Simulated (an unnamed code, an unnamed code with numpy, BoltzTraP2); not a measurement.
# Carriers in N, part 2 of 2

Wanted: the gap, valleys, effective masses and constant-relaxation-time transport of N.

unnamed code; DFT LDA, scalar-relativistic, plane waves, PAW.

So far, gap on the ground-state mesh (eV): step 2 (a first look on a coarse mesh) 6.90; step 3 (rough relaxation) 6.68; step 4 (relaxation) 6.37; step 6 (tighter thresholds) 6.41; step 10 (curvature at the band edges) 6.41.

## (11) Boltzmann transport at constant relaxation time

The bands are interpolated by star functions and summed on a fine mesh. With rigid bands and one relaxation time τ, the Seebeck coefficient is free of τ and the conductivities scale with it.

This step: DFT LDA, scalar-relativistic, plane waves, PAW (unnamed code with numpy post-processing).

This step gave:

| Quantity | Value |
| --- | --- |
| hole density-of-states mass at 300 K | 9.17 m_e, all valleys |
| electron density-of-states mass at 300 K | 6.43 m_e, all valleys; rough where light |
| gap used | 6.399 eV |

Rigid bands, constant relaxation time; rows that the mesh does not resolve are left out; y agrees with x. Transport, by row, the first 40 of 48 rows:

| T (K) | doping (cm^-3, + holes) | mu - E_VBM (eV) | S x (uV/K) | S z (uV/K) | sigma/tau x (1/(Ω m s)) | sigma/tau z (1/(Ω m s)) | kappa_e/tau x (W/(m K s)) | kappa_e/tau z (W/(m K s)) | S² sigma/tau x (W/(m K² s)) | S² sigma/tau z (W/(m K² s)) | R_H, B along z (cm³/C) | Lorenz number (1e-8 V²/K²) | conductivity mass (m_e) | minority/majority carriers | mean S with tau ~ 1/DOS (uV/K) |
| --- | --- | --- | --- | --- | --- | --- | --- | --- | --- | --- | --- | --- | --- | --- | --- |
| 300 | -1.00e21 | 6.445 | -131.5 | -134.9 | 9.97e18 | 2.77e19 | 5.18e13 | 1.34e14 | 1.72e11 | 5.05e11 | 5.88e-4 | 1.66 | 1.77 | 3.80e-109 | -132.1 |
| 300 | -3.00e20 | 6.397 | -230.4 | -239.2 | 3.08e18 | 8.21e18 | 1.44e13 | 3.64e13 | 1.63e11 | 4.69e11 | 1.53e-4 | 1.51 | 1.77 | 7.90e-108 | -227.4 |
| 300 | -1.00e20 | 6.364 | -323.3 | -333.9 | 1.04e18 | 2.72e18 | 4.72e12 | 1.18e13 | 1.09e11 | 3.03e11 | -0.00139 | 1.48 | 1.76 | 8.40e-107 | -317 |
| 300 | -3.00e19 | 6.332 | -426.4 | -437.7 | 3.13e17 | 8.12e17 | 1.41e12 | 3.52e12 | 5.69e10 | 1.56e11 | -0.00691 | 1.47 | 1.76 | 9.90e-106 | -418.4 |
| 300 | -1.00e19 | 6.303 | -520.9 | -532.3 | 1.04e17 | 2.70e17 | 4.68e11 | 1.17e12 | 2.83e10 | 7.67e10 | -0.0227 | 1.46 | 1.76 | 9.10e-105 | -512.4 |
| 300 | -3.00e18 | 6.272 | -624.6 | -636.1 | 3.14e16 | 8.11e16 | 1.40e11 | 3.50e11 | 1.22e10 | 3.28e10 | -0.0781 | 1.46 | 1.76 | 1.00e-103 | -615.9 |
| 300 | -1.00e18 | 6.243 | -719.2 | -730.8 | 1.04e16 | 2.70e16 | 4.68e10 | 1.17e11 | 5.41e9 | 1.44e10 | -0.236 | 1.46 | 1.76 | 9.10e-103 | -710.5 |
| 300 | -1.00e17 | 6.184 | -917.6 | -929.2 | 1.04e15 | 2.70e15 | 4.68e9 | 1.17e10 | 8.80e8 | 2.33e9 | -2.37 | 1.46 | 1.76 | 9.20e-101 | -908.9 |
| 300 | 1.00e17 | 0.2288 | 959.9 | 938.3 | 1.78e14 | 2.90e15 | 8.74e8 | 1.28e10 | 1.64e8 | 2.56e9 | 66.3 | 1.49 | 2.59 | 9.20e-101 | 925.9 |
| 300 | 1.00e18 | 0.1692 | 761.5 | 739.9 | 1.78e15 | 2.90e16 | 8.74e9 | 1.28e11 | 1.03e9 | 1.59e10 | 6.63 | 1.49 | 2.59 | 9.20e-103 | 727.4 |
| 300 | 3.00e18 | 0.1408 | 666.8 | 645.3 | 5.35e15 | 8.71e16 | 2.62e10 | 3.85e11 | 2.38e9 | 3.63e10 | 2.21 | 1.49 | 2.59 | 1.00e-103 | 632.8 |
| 300 | 1.00e19 | 0.1095 | 563 | 541.5 | 1.79e16 | 2.90e17 | 8.76e10 | 1.29e12 | 5.66e9 | 8.52e10 | 0.663 | 1.49 | 2.59 | 9.10e-105 | 529 |
| 300 | 3.00e19 | 0.0807 | 468.2 | 446.8 | 5.37e16 | 8.72e17 | 2.64e11 | 3.87e12 | 1.18e10 | 1.74e11 | 0.221 | 1.5 | 2.59 | 1.00e-105 | 434.3 |
| 300 | 1.00e20 | 0.0483 | 364.1 | 343 | 1.81e17 | 2.91e18 | 8.94e11 | 1.31e13 | 2.40e10 | 3.42e11 | 0.066 | 1.51 | 2.58 | 8.50e-107 | 330.3 |
| 300 | 3.00e20 | 0.016 | 268.6 | 248.3 | 5.57e17 | 8.77e18 | 2.80e12 | 4.05e13 | 4.02e10 | 5.41e11 | 0.0218 | 1.55 | 2.57 | 8.20e-108 | 235.2 |
| 300 | 1.00e21 | -0.0295 | 164 | 146.1 | 2.00e18 | 2.94e19 | 1.07e13 | 1.49e14 | 5.37e10 | 6.26e11 | 0.00639 | 1.7 | 2.54 | 4.20e-109 | 131 |
| 600 | -1.00e21 | 6.419 | -187.7 | -185.1 | 9.60e18 | 2.62e19 | 8.96e13 | 2.35e14 | 3.38e11 | 8.96e11 | 0.00128 | 1.52 | 1.86 | 1.80e-54 | -183 |
| 600 | -3.00e20 | 6.341 | -290.4 | -289.8 | 2.92e18 | 7.94e18 | 2.55e13 | 6.58e13 | 2.47e11 | 6.67e11 | 0.00326 | 1.41 | 1.84 | 2.70e-53 | -285.9 |
| 600 | -1.00e20 | 6.28 | -384.8 | -384.9 | 9.79e17 | 2.65e18 | 8.39e12 | 2.15e13 | 1.45e11 | 3.93e11 | 0.00884 | 1.38 | 1.83 | 2.60e-52 | -380.2 |
| 600 | -3.00e19 | 6.217 | -488.4 | -488.8 | 2.94e17 | 7.97e17 | 2.50e12 | 6.41e12 | 7.02e10 | 1.90e11 | 0.0284 | 1.37 | 1.83 | 3.00e-51 | -483.7 |
| 600 | -1.00e19 | 6.16 | -583.1 | -583.5 | 9.82e16 | 2.66e17 | 8.33e11 | 2.13e12 | 3.34e10 | 9.04e10 | 0.0842 | 1.37 | 1.83 | 2.70e-50 | -578.4 |
| 600 | -3.00e18 | 6.097 | -686.8 | -687.3 | 2.94e16 | 7.97e16 | 2.50e11 | 6.39e11 | 1.39e10 | 3.76e10 | 0.279 | 1.37 | 1.83 | 3.00e-49 | -682.1 |
| 600 | -1.00e18 | 6.04 | -781.5 | -782 | 9.82e15 | 2.66e16 | 8.33e10 | 2.13e11 | 6.00e9 | 1.62e10 | 0.838 | 1.37 | 1.83 | 2.70e-48 | -776.8 |
| 600 | -1.00e17 | 5.921 | -979.9 | -980.4 | 9.82e14 | 2.66e15 | 8.33e9 | 2.13e10 | 9.43e8 | 2.55e9 | 8.37 | 1.37 | 1.83 | 2.70e-46 | -975.2 |
| 600 | 1.00e17 | 0.4971 | 1012 | 1001 | 1.95e14 | 2.74e15 | 1.49e9 | 2.45e10 | 2.00e8 | 2.75e9 | 55.7 | 1.47 | 2.7 | 2.70e-46 | 977.2 |
| 600 | 1.00e18 | 0.378 | 813.8 | 802.9 | 1.95e15 | 2.74e16 | 1.49e10 | 2.45e11 | 1.29e9 | 1.77e10 | 5.57 | 1.47 | 2.7 | 2.70e-48 | 778.8 |
| 600 | 3.00e18 | 0.3212 | 719.1 | 708.2 | 5.84e15 | 8.22e16 | 4.48e10 | 7.36e11 | 3.02e9 | 4.12e10 | 1.86 | 1.47 | 2.7 | 3.00e-49 | 684.1 |
| 600 | 1.00e19 | 0.2588 | 615.3 | 604.4 | 1.95e16 | 2.74e17 | 1.49e11 | 2.45e12 | 7.37e9 | 1.00e11 | 0.557 | 1.47 | 2.7 | 2.70e-50 | 580.4 |
| 600 | 3.00e19 | 0.2017 | 520.6 | 509.8 | 5.85e16 | 8.21e17 | 4.49e11 | 7.37e12 | 1.58e10 | 2.13e11 | 0.185 | 1.47 | 2.7 | 3.00e-51 | 485.7 |
| 600 | 1.00e20 | 0.1383 | 416.7 | 406.1 | 1.95e17 | 2.73e18 | 1.50e12 | 2.47e13 | 3.39e10 | 4.51e11 | 0.0554 | 1.48 | 2.71 | 2.70e-52 | 381.8 |
| 600 | 3.00e20 | 0.0783 | 321.5 | 311.8 | 5.88e17 | 8.17e18 | 4.55e12 | 7.51e13 | 6.08e10 | 7.94e11 | 0.0183 | 1.5 | 2.71 | 2.80e-53 | 287 |
| 600 | 1.00e21 | 0.0045 | 216.5 | 209.7 | 1.98e18 | 2.67e19 | 1.57e13 | 2.61e14 | 9.28e10 | 1.18e12 | 0.00524 | 1.59 | 2.75 | 2.00e-54 | 183.2 |
| 900 | -1.00e21 | 6.38 | -220.6 | -219.2 | 9.25e18 | 2.49e19 | 1.21e14 | 3.32e14 | 4.50e11 | 1.20e12 | 0.00188 | 1.47 | 1.95 | 4.60e-36 | -217 |
| 900 | -3.00e20 | 6.272 | -324.1 | -322.9 | 2.81e18 | 7.58e18 | 3.52e13 | 9.54e13 | 2.95e11 | 7.91e11 | 0.00548 | 1.4 | 1.92 | 6.20e-35 | -320.2 |
| 900 | -1.00e20 | 6.183 | -418.7 | -417.7 | 9.40e17 | 2.54e18 | 1.16e13 | 3.14e13 | 1.65e11 | 4.42e11 | 0.0158 | 1.37 | 1.91 | 5.90e-34 | -414.8 |
| 900 | -3.00e19 | 6.088 | -522.4 | -521.5 | 2.82e17 | 7.62e17 | 3.47e12 | 9.37e12 | 7.71e10 | 2.07e11 | 0.0517 | 1.37 | 1.91 | 6.60e-33 | -518.5 |
| 900 | -1.00e19 | 6.002 | -617.1 | -616.1 | 9.42e16 | 2.54e17 | 1.16e12 | 3.12e12 | 3.59e10 | 9.64e10 | 0.155 | 1.36 | 1.91 | 6.00e-32 | -613.1 |
| 900 | -3.00e18 | 5.909 | -720.8 | -719.9 | 2.83e16 | 7.62e16 | 3.47e11 | 9.35e11 | 1.47e10 | 3.95e10 | 0.514 | 1.36 | 1.91 | 6.70e-31 | -716.9 |
| 900 | -1.00e18 | 5.824 | -815.5 | -814.6 | 9.42e15 | 2.54e16 | 1.16e11 | 3.12e11 | 6.26e9 | 1.69e10 | 1.54 | 1.36 | 1.91 | 6.00e-30 | -811.6 |
| 900 | -1.00e17 | 5.645 | -1014 | -1013 | 9.42e14 | 2.54e15 | 1.16e10 | 3.12e10 | 9.68e8 | 2.61e9 | 15.4 | 1.36 | 1.91 | 6.00e-28 | -1010 |

Mean of the diagonal. Seebeck coefficient against p-type doping:

| p-type doping (cm^-3) | 300 K (μV/K) | 600 K (μV/K) | 900 K (μV/K) |
| --- | --- | --- | --- |
| 1.0e17 | 953 | 1009 | 1040 |
| 1.0e18 | 754 | 810 | 841 |
| 3.0e18 | 660 | 716 | 747 |
| 1.0e19 | 556 | 612 | 643 |
| 3.0e19 | 461 | 517 | 548 |
| 1.0e20 | 357 | 413 | 444 |
| 3.0e20 | 262 | 318 | 350 |
| 1.0e21 | 158 | 214 | 246 |

The density of states has structure finer than the step of the table below, so its rows give means over 0.5 eV, whole bins alone (the curve runs from -1.5 to 7.86 eV). Peaks (eV: height): -0.62: 6.84, -0.22: 4.52, 7.30: 7.21, 7.42: 6.59.

Table of density of states by energy, zero at the valence-band maximum; means over each step:

energy (eV), density of states (states/eV/cell) and a bar:
```
     -1.0       2.22 ###########
     -0.5       3.98 #####################
      0.0       1.43 #######
      0.5       0.00 
      1.0       0.00 
      1.5       0.00 
      2.0       0.00 
      2.5       0.00 
      3.0       0.00 
      3.5       0.00 
      4.0       0.00 
      4.5       0.00 
      5.0       0.00 
      5.5       0.00 
      6.0       0.00 
      6.5       1.27 #######
      7.0       2.51 #############
      7.5       5.82 ##############################
```

Settings: bands on 18×18×8 points, 1207 star functions (5 a point), sums on 108×108×48; no shift of the gap.

The thermal density-of-states mass of electrons, 6.4 mₑ, agrees with 5.8 mₑ from the curvature and the valley count.

## (12) The same bands in BoltzTraP2

BoltzTraP2 reads the same dense bands, as an independent check.

This step: DFT LDA, scalar-relativistic, plane waves, PAW; rigid bands, constant relaxation time (BoltzTraP2 26.3.1).

On the command line:

```
> btp2 -vv -n 2 interpolate -m 5 -e -0.19 -E 0.19 boltztrap.boltztrap
> btp2 -vv -n 2 integrate interpolation.bt2 200:900:200
```

It took 5.7 s on 2 threads of Arm Neoverse V1, shared host; peak memory 0.45 GiB; 6.2 s of CPU time.

Resolved: 1.6 or more steps of the interpolation mesh to the thermal or Fermi wavevector, and some 400 points in the thermal shell; interpolated between the rows of .condtens and .halltens to the stated doping; y agrees with x. Transport, by row, the first 40 of 48 rows:

| T (K) | doping (cm^-3, + holes) | mu - E_VBM (eV) | S x (uV/K) | S z (uV/K) | sigma/tau x (1/(Ω m s)) | sigma/tau z (1/(Ω m s)) | kappa_e/tau x (W/(m K s)) | kappa_e/tau z (W/(m K s)) | R_H xyz, B along z (cm³/C) | resolved by the mesh |
| --- | --- | --- | --- | --- | --- | --- | --- | --- | --- | --- |
| 200 | -1.00e21 | 6.449 | -99.9 | -106.3 | 1.01e19 | 2.81e19 | 3.77e13 | 1.01e14 | 3.00e-4 | no |
| 200 | -3.00e20 | 6.411 | -193.6 | -207.2 | 3.18e18 | 8.23e18 | 1.05e13 | 2.65e13 | -0.00139 | yes |
| 200 | -1.00e20 | 6.387 | -283.8 | -300.6 | 1.08e18 | 2.69e18 | 3.47e12 | 8.59e12 | -0.00701 | yes |
| 200 | -3.00e19 | 6.365 | -385.5 | -403.6 | 3.28e17 | 8.01e17 | 1.04e12 | 2.56e12 | -0.027 | yes |
| 200 | -1.00e19 | 6.346 | -479.5 | -498 | 1.10e17 | 2.66e17 | 3.48e11 | 8.51e11 | -0.0843 | yes |
| 200 | -1.00e18 | 6.306 | -677.5 | -696.2 | 1.10e16 | 2.66e16 | 3.47e10 | 8.49e10 | -0.858 | yes |
| 200 | 1.00e18 | 0.106 | 726.6 | 703.1 | 1.59e15 | 2.94e16 | 5.40e9 | 8.92e10 | 6.8 | yes |
| 200 | 1.00e19 | 0.0661 | 528.2 | 504.8 | 1.60e16 | 2.94e17 | 5.45e10 | 8.96e11 | 0.68 | yes |
| 200 | 3.00e19 | 0.0468 | 433.4 | 410.3 | 4.81e16 | 8.83e17 | 1.65e11 | 2.70e12 | 0.226 | yes |
| 200 | 1.00e20 | 0.0246 | 329.3 | 306.8 | 1.63e17 | 2.95e18 | 5.63e11 | 9.12e12 | 0.0677 | yes |
| 200 | 3.00e20 | 0.0015 | 233.7 | 212.2 | 5.10e17 | 8.93e18 | 1.81e12 | 2.88e13 | 0.0223 | yes |
| 200 | 1.00e21 | -0.0352 | 130.7 | 114.5 | 1.92e18 | 2.98e19 | 7.43e12 | 1.13e14 | 0.00652 | yes |
| 400 | -1.00e21 | 6.438 | -154.5 | -153.9 | 9.83e18 | 2.73e19 | 6.55e13 | 1.67e14 | 8.34e-4 | yes |
| 400 | -3.00e20 | 6.381 | -255.2 | -258.9 | 3.02e18 | 8.21e18 | 1.84e13 | 4.60e13 | 0.00134 | yes |
| 400 | -1.00e20 | 6.338 | -349.1 | -354.1 | 1.02e18 | 2.73e18 | 6.00e12 | 1.49e13 | 0.00264 | yes |
| 400 | -3.00e19 | 6.296 | -452.5 | -458.1 | 3.06e17 | 8.19e17 | 1.79e12 | 4.44e12 | 0.00712 | yes |
| 400 | -1.00e19 | 6.257 | -547.1 | -552.8 | 1.02e17 | 2.73e17 | 5.95e11 | 1.48e12 | 0.0199 | yes |
| 400 | -1.00e18 | 6.178 | -745.4 | -751.2 | 1.02e16 | 2.73e16 | 5.92e10 | 1.47e11 | 0.192 | yes |
| 400 | 1.00e18 | 0.2364 | 784.3 | 762.9 | 1.89e15 | 2.91e16 | 1.16e10 | 1.67e11 | 6.4 | yes |
| 400 | 1.00e19 | 0.1569 | 585.8 | 564.6 | 1.89e16 | 2.91e17 | 1.16e11 | 1.68e12 | 0.64 | yes |
| 400 | 3.00e19 | 0.1187 | 491.1 | 470 | 5.69e16 | 8.73e17 | 3.50e11 | 5.06e12 | 0.213 | yes |
| 400 | 1.00e20 | 0.0759 | 387.1 | 366.2 | 1.91e17 | 2.91e18 | 1.18e12 | 1.70e13 | 0.0637 | yes |
| 400 | 3.00e20 | 0.0344 | 291.9 | 271.7 | 5.81e17 | 8.71e18 | 3.63e12 | 5.22e13 | 0.0211 | yes |
| 400 | 1.00e21 | -0.0204 | 187.2 | 169.3 | 2.02e18 | 2.87e19 | 1.31e13 | 1.86e14 | 0.00617 | yes |
| 600 | -1.00e21 | 6.419 | -187.8 | -184.8 | 9.60e18 | 2.62e19 | 8.97e13 | 2.36e14 | 0.00129 | yes |
| 600 | -3.00e20 | 6.341 | -290.3 | -289.3 | 2.93e18 | 7.96e18 | 2.56e13 | 6.62e13 | 0.00325 | yes |
| 600 | -1.00e20 | 6.281 | -384.7 | -384.3 | 9.80e17 | 2.66e18 | 8.41e12 | 2.16e13 | 0.00881 | yes |
| 600 | -3.00e19 | 6.217 | -488.3 | -488.2 | 2.95e17 | 7.98e17 | 2.51e12 | 6.44e12 | 0.0282 | yes |
| 600 | -1.00e19 | 6.16 | -583 | -583 | 9.83e16 | 2.66e17 | 8.35e11 | 2.14e12 | 0.0838 | yes |
| 600 | -1.00e18 | 6.04 | -781.3 | -781.3 | 9.83e15 | 2.66e16 | 8.30e10 | 2.13e11 | 0.833 | yes |
| 600 | 1.00e18 | 0.3782 | 813.6 | 801.7 | 1.94e15 | 2.75e16 | 1.48e10 | 2.45e11 | 5.57 | yes |
| 600 | 1.00e19 | 0.259 | 615.3 | 603.3 | 1.94e16 | 2.75e17 | 1.49e11 | 2.47e12 | 0.557 | yes |
| 600 | 3.00e19 | 0.2019 | 520.6 | 508.7 | 5.83e16 | 8.25e17 | 4.49e11 | 7.41e12 | 0.186 | yes |
| 600 | 1.00e20 | 0.1385 | 416.7 | 405.1 | 1.95e17 | 2.75e18 | 1.50e12 | 2.48e13 | 0.0555 | yes |
| 600 | 3.00e20 | 0.0785 | 321.5 | 310.7 | 5.87e17 | 8.20e18 | 4.55e12 | 7.55e13 | 0.0183 | yes |
| 600 | 1.00e21 | 0.0047 | 216.6 | 208.8 | 1.98e18 | 2.68e19 | 1.56e13 | 2.62e14 | 0.00525 | yes |
| 800 | -1.00e21 | 6.394 | -211.2 | -209 | 9.37e18 | 2.53e19 | 1.11e14 | 3.04e14 | 0.00169 | yes |
| 800 | -3.00e20 | 6.296 | -314.4 | -312.8 | 2.85e18 | 7.70e18 | 3.21e13 | 8.66e13 | 0.00479 | yes |
| 800 | -1.00e20 | 6.217 | -408.9 | -407.6 | 9.53e17 | 2.58e18 | 1.06e13 | 2.84e13 | 0.0136 | yes |
| 800 | -3.00e19 | 6.132 | -512.6 | -511.4 | 2.86e17 | 7.74e17 | 3.16e12 | 8.49e12 | 0.0445 | yes |

Where its mesh resolves the carriers it lies within 1 µV/K of the own sums, in the mean over directions.

## (13) Transport again, with the gap or the interpolation changed

Another number of star functions tests whether the interpolation has settled.

This step: DFT LDA, scalar-relativistic, plane waves, PAW (unnamed code with numpy post-processing).

Numbers from this step:

```
hole density-of-states mass at 300 K : 9.16 m_e, all valleys
```

Mean of the diagonal. The Seebeck coefficient by n-type doping:

| n-type doping (cm^-3) | 300 K (μV/K) | 600 K (μV/K) | 900 K (μV/K) |
| --- | --- | --- | --- |
| 1.0e17 | -922 | -980 | -1014 |
| 1.0e18 | -723 | -782 | -815 |
| 3.0e18 | -628 | -687 | -720 |
| 1.0e19 | -525 | -583 | -617 |
| 3.0e19 | -430 | -488 | -522 |
| 1.0e20 | -327 | -385 | -418 |
| 3.0e20 | -233 | -290 | -324 |
| 1.0e21 | -133 | -187 | -220 |

Mean of the diagonal. The Seebeck coefficient by p-type doping:

(Unchanged from step 11.)

Settings: bands on 18×18×8 points, 514 star functions (2 a point), sums on 81×81×40; no shift of the gap.

For p-type 1e18 cm⁻³ at 900 K the Seebeck coefficient goes from 841 to 841 µV/K.

## (14) Another input tried

In this try the input is made faulty on purpose, to show what that does.

An input tried on the way.

This step: DFT LDA, scalar-relativistic, plane waves, PAW (unnamed code).

input.yaml

```yaml
crystal:
  lattice:
    - [3.5166833696, -2.436e-07, 0.0]
    - [-1.7583414738, 3.045537257, 0.0]
    - [0.0, 0.0, 6.8468153551]
  atoms:
    - { symbol: "N", position: [0.3333333333, 0.6666666667, 0.3298963516] }
    - { symbol: "N", position: [0.3333333333, 0.6666666667, 0.1701036484] }
    - { symbol: "N", position: [0.6666666667, 0.3333333333, 0.8298963516] }
    - { symbol: "N", position: [0.6666666667, 0.3333333333, 0.6701036484] }
kpoints:
  mp_grid: { grid: [10, 10, 4] }
hamiltonian:
  xc: lda
scf:
  occupations: { method: fixed }
output:
  forces: true
  stress: true
  eigenvalues: true
phonons:
  electrical_resistivity: { temperatures: [300] }
  qmesh: [2, 2, 2]
```

On the command line:

```
> dft run input.yaml --threads 2 --pin off --max-ram 5120MiB --backend cpu --events-out ev --progress --plain --runs-dir out
```

The job ended after 0.01 s (2 threads; peak memory 0.22 GiB).

The input was rejected at the start.

The program's message: “Error: phonons.electrical_resistivity with scf.occupations: <method: fixed | width below 1e-15 eV> — under fixed occupations no state is partly filled, and the resistivity is of the states about the F …”

The fault put into the input: a metal's resistivity asked of a crystal with a gap.

## (15) A request that does not fit, k-mesh 10×10×4

input.yaml: that of step 14 with these lines changed.

```diff
@@ -20,4 +20,2 @@
   eigenvalues: true
-phonons:
-  electrical_resistivity: { temperatures: [300] }
-  qmesh: [2, 2, 2]
+  boltztrap: { nscf_kmesh: [0, 12, 12] }
```

Run time: 0.01 s. Hardware: 2 threads; peak memory 0.22 GiB.

The program refused the input before any cycle.

The program's message: “Error: YAML parse error: error: line 21 column 29: invalid value: integer `0`, expected a nonzero u8
  --> <input>:21:29
   |
19 |   stress: true
20 |   eigenvalues: true
21 |   boltztrap: { nscf_kmes …”

The fault put into the input: a mesh division of zero.

## (16) Summary of results

| Quantity | Value |
| --- | --- |
| gap | 6.399 eV, indirect |
| valence-band maximum | Γ–M at 0.11 |
| conduction-band minimum | M |
| electron masses (mₑ) | 1.16, 1.27, 14.4 |
| electron valleys | 3 |
| hole valleys | 6 |
| hole masses along [100], from the top branch down (mₑ) |  |
| hole masses along [001], from the top branch down (mₑ) | 0.91 |
| Seebeck coefficient at 300 K, n-type 1e19 cm⁻³ (x, y, z) | -521, -521, -532 µV/K |
| Seebeck coefficient at 300 K, p-type 1e19 cm⁻³ (x, y, z) | 563, 563, 542 µV/K |

N has an indirect gap of 6.40 eV at this level, from Γ–M at 0.11 to M, with conductivity masses of 1.7 mₑ (from the curvature) for electrons and 2.6 mₑ (thermal average) for holes. The conduction valley is strongly anisotropic: its heaviest mass is 12 times its lightest. A second conduction valley lies only 0.003 eV higher, about kT at 300 K or less and within the error of the functional, so it shares the electrons and the place of the minimum is not settled. At 1e20 cm⁻³ and 300 K the power factor over τ is larger for electrons, by a factor of 1.3; equal relaxation times are assumed, which favours heavy bands. BoltzTraP2 and the finer own interpolation differ by 0 µV/K in the median over 12 shared points, 1 at most. Between 1e17 and 1e18 cm⁻³ the Seebeck coefficient of holes falls by 198 µV/K, the (k/e) ln 10 = 198 µV/K a decade of a non-degenerate gas. At 300 K and 1e18 cm⁻³ the holes give a Lorenz number of 1.49e-8 V²/K², against 1.86e-8 for one parabolic band: bands that are flat along one direction or narrow against kT pull it down (1.49e-8 in two dimensions). At 300 K and 1e18 cm⁻³ the electrons give a Lorenz number of 1.46e-8 V²/K², against 1.86e-8 for one parabolic band: bands that are flat along one direction or narrow against kT pull it down (1.49e-8 in two dimensions). Semilocal functionals usually give gaps that are too small, and light masses that are too light along with them. A zone-centre mode is imaginary: this structure is unstable and would distort.

[Launcher and loader lines and one remark on files are left out of these logs.]

[Logs are printed without paths, hosts, clocks, repeated set-up lines and the standing remarks that a program may print on its own settings, such as how far it seeks lower states.]

[Hosts, paths, dates, database ids (printed as entryN), source tags and the programs' standing remarks are cut or masked in the printed files.]
